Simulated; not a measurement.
# Re (P6_3/mmc, 2 atoms in the cell): energy less the reference against strain, fitted and tested on a withheld row

System: Re (P6_3/mmc, 2 atoms in the cell), 2 Re in the cell. From the study “Re (P6_3/mmc, 2 atoms in the cell): modes against uniaxial strain along c”.

Method: DFT PBEsol, scalar-relativistic, plane waves, PAW; PAW set soft_1. Settings shared by all rows: cutoff 420 eV. Spin-orbit coupling is left out, which can matter for the heavy elements here. The PAW files were made for PBE; the program adapts parts of them to the functional of the run, but their partial waves stay those of PBE, an approximation that was not tested in this session. Only the zone centre was solved, so an instability at another wavevector cannot show here.

Stress is positive in compression; energies are extrapolated to zero smearing, and E0 is that at rest; the edges not held and the atoms are relaxed in each cell; all runs use 18×18×12 k points and Methfessel-Paxton smearing of 0.2 eV.

Results; the value marked ? is withheld:

```csv
strain (%),energy less the reference (meV/atom)
-4,44.70
-3,24.90
-2,11.06
-1,2.74
0,0.00
1,2.60
2,?
3,23.53
4,41.37
```

Fit the rows given and predict the energy less the reference at strain = 2 %.

**Law.** Counted from rest, the energy starts with the square of the strain, and a cubic term holds the first anharmonic part. In symbols, E = c2 x² + c3 x³, x in %, with energy less the reference in meV/atom.

**Fit.** Least squares on 7 rows gives c2 = 2.6904 and c3 = -0.026002.

```csv
strain (%),computed,fit,computed − fit
-4,44.70,44.711,-0.011
-3,24.90,24.916,-0.016
-2,11.06,10.970,0.090
-1,2.74,2.716,0.024
1,2.60,2.664,-0.064
3,23.53,23.512,0.018
4,41.37,41.382,-0.012
```

The cubic term is negative, so stretching costs less than compression of the same size.

**Prediction.** At strain = 2 % the law predicts 10.554 meV/atom. The computed value is 10.46 meV/atom, 0.094 below the prediction. The row lies between fitted rows, so this is an interpolation. The miss is 2.1 times the rms residual of the fit, 0.044.

Wall times in the study that this comes from, which may hold more runs than are used here (PBEsol, Re, 2 atoms, cutoff 420 eV), all on 4 threads of Intel Xeon at 2.50GHz (Skylake/Cascade Lake), shared host:

| run | k-mesh | runs | wall time |
| --- | --- | --- | --- |
| cell relaxation | 18×18×10 | 1 | 19 s |
| cell relaxation | 18×18×12 | 9 | 16 to 57 s each |
| DFPT phonons | 18×18×12 | 9 | 47 to 64 s each |

[Logs are printed without paths, hosts, clocks, repeated set-up lines and the standing remarks that a program may print on its own settings, such as how far it seeks lower states.]

[Hosts, paths, dates, database ids (printed as entryN), source tags and the programs' standing remarks are cut or masked in the printed files.]
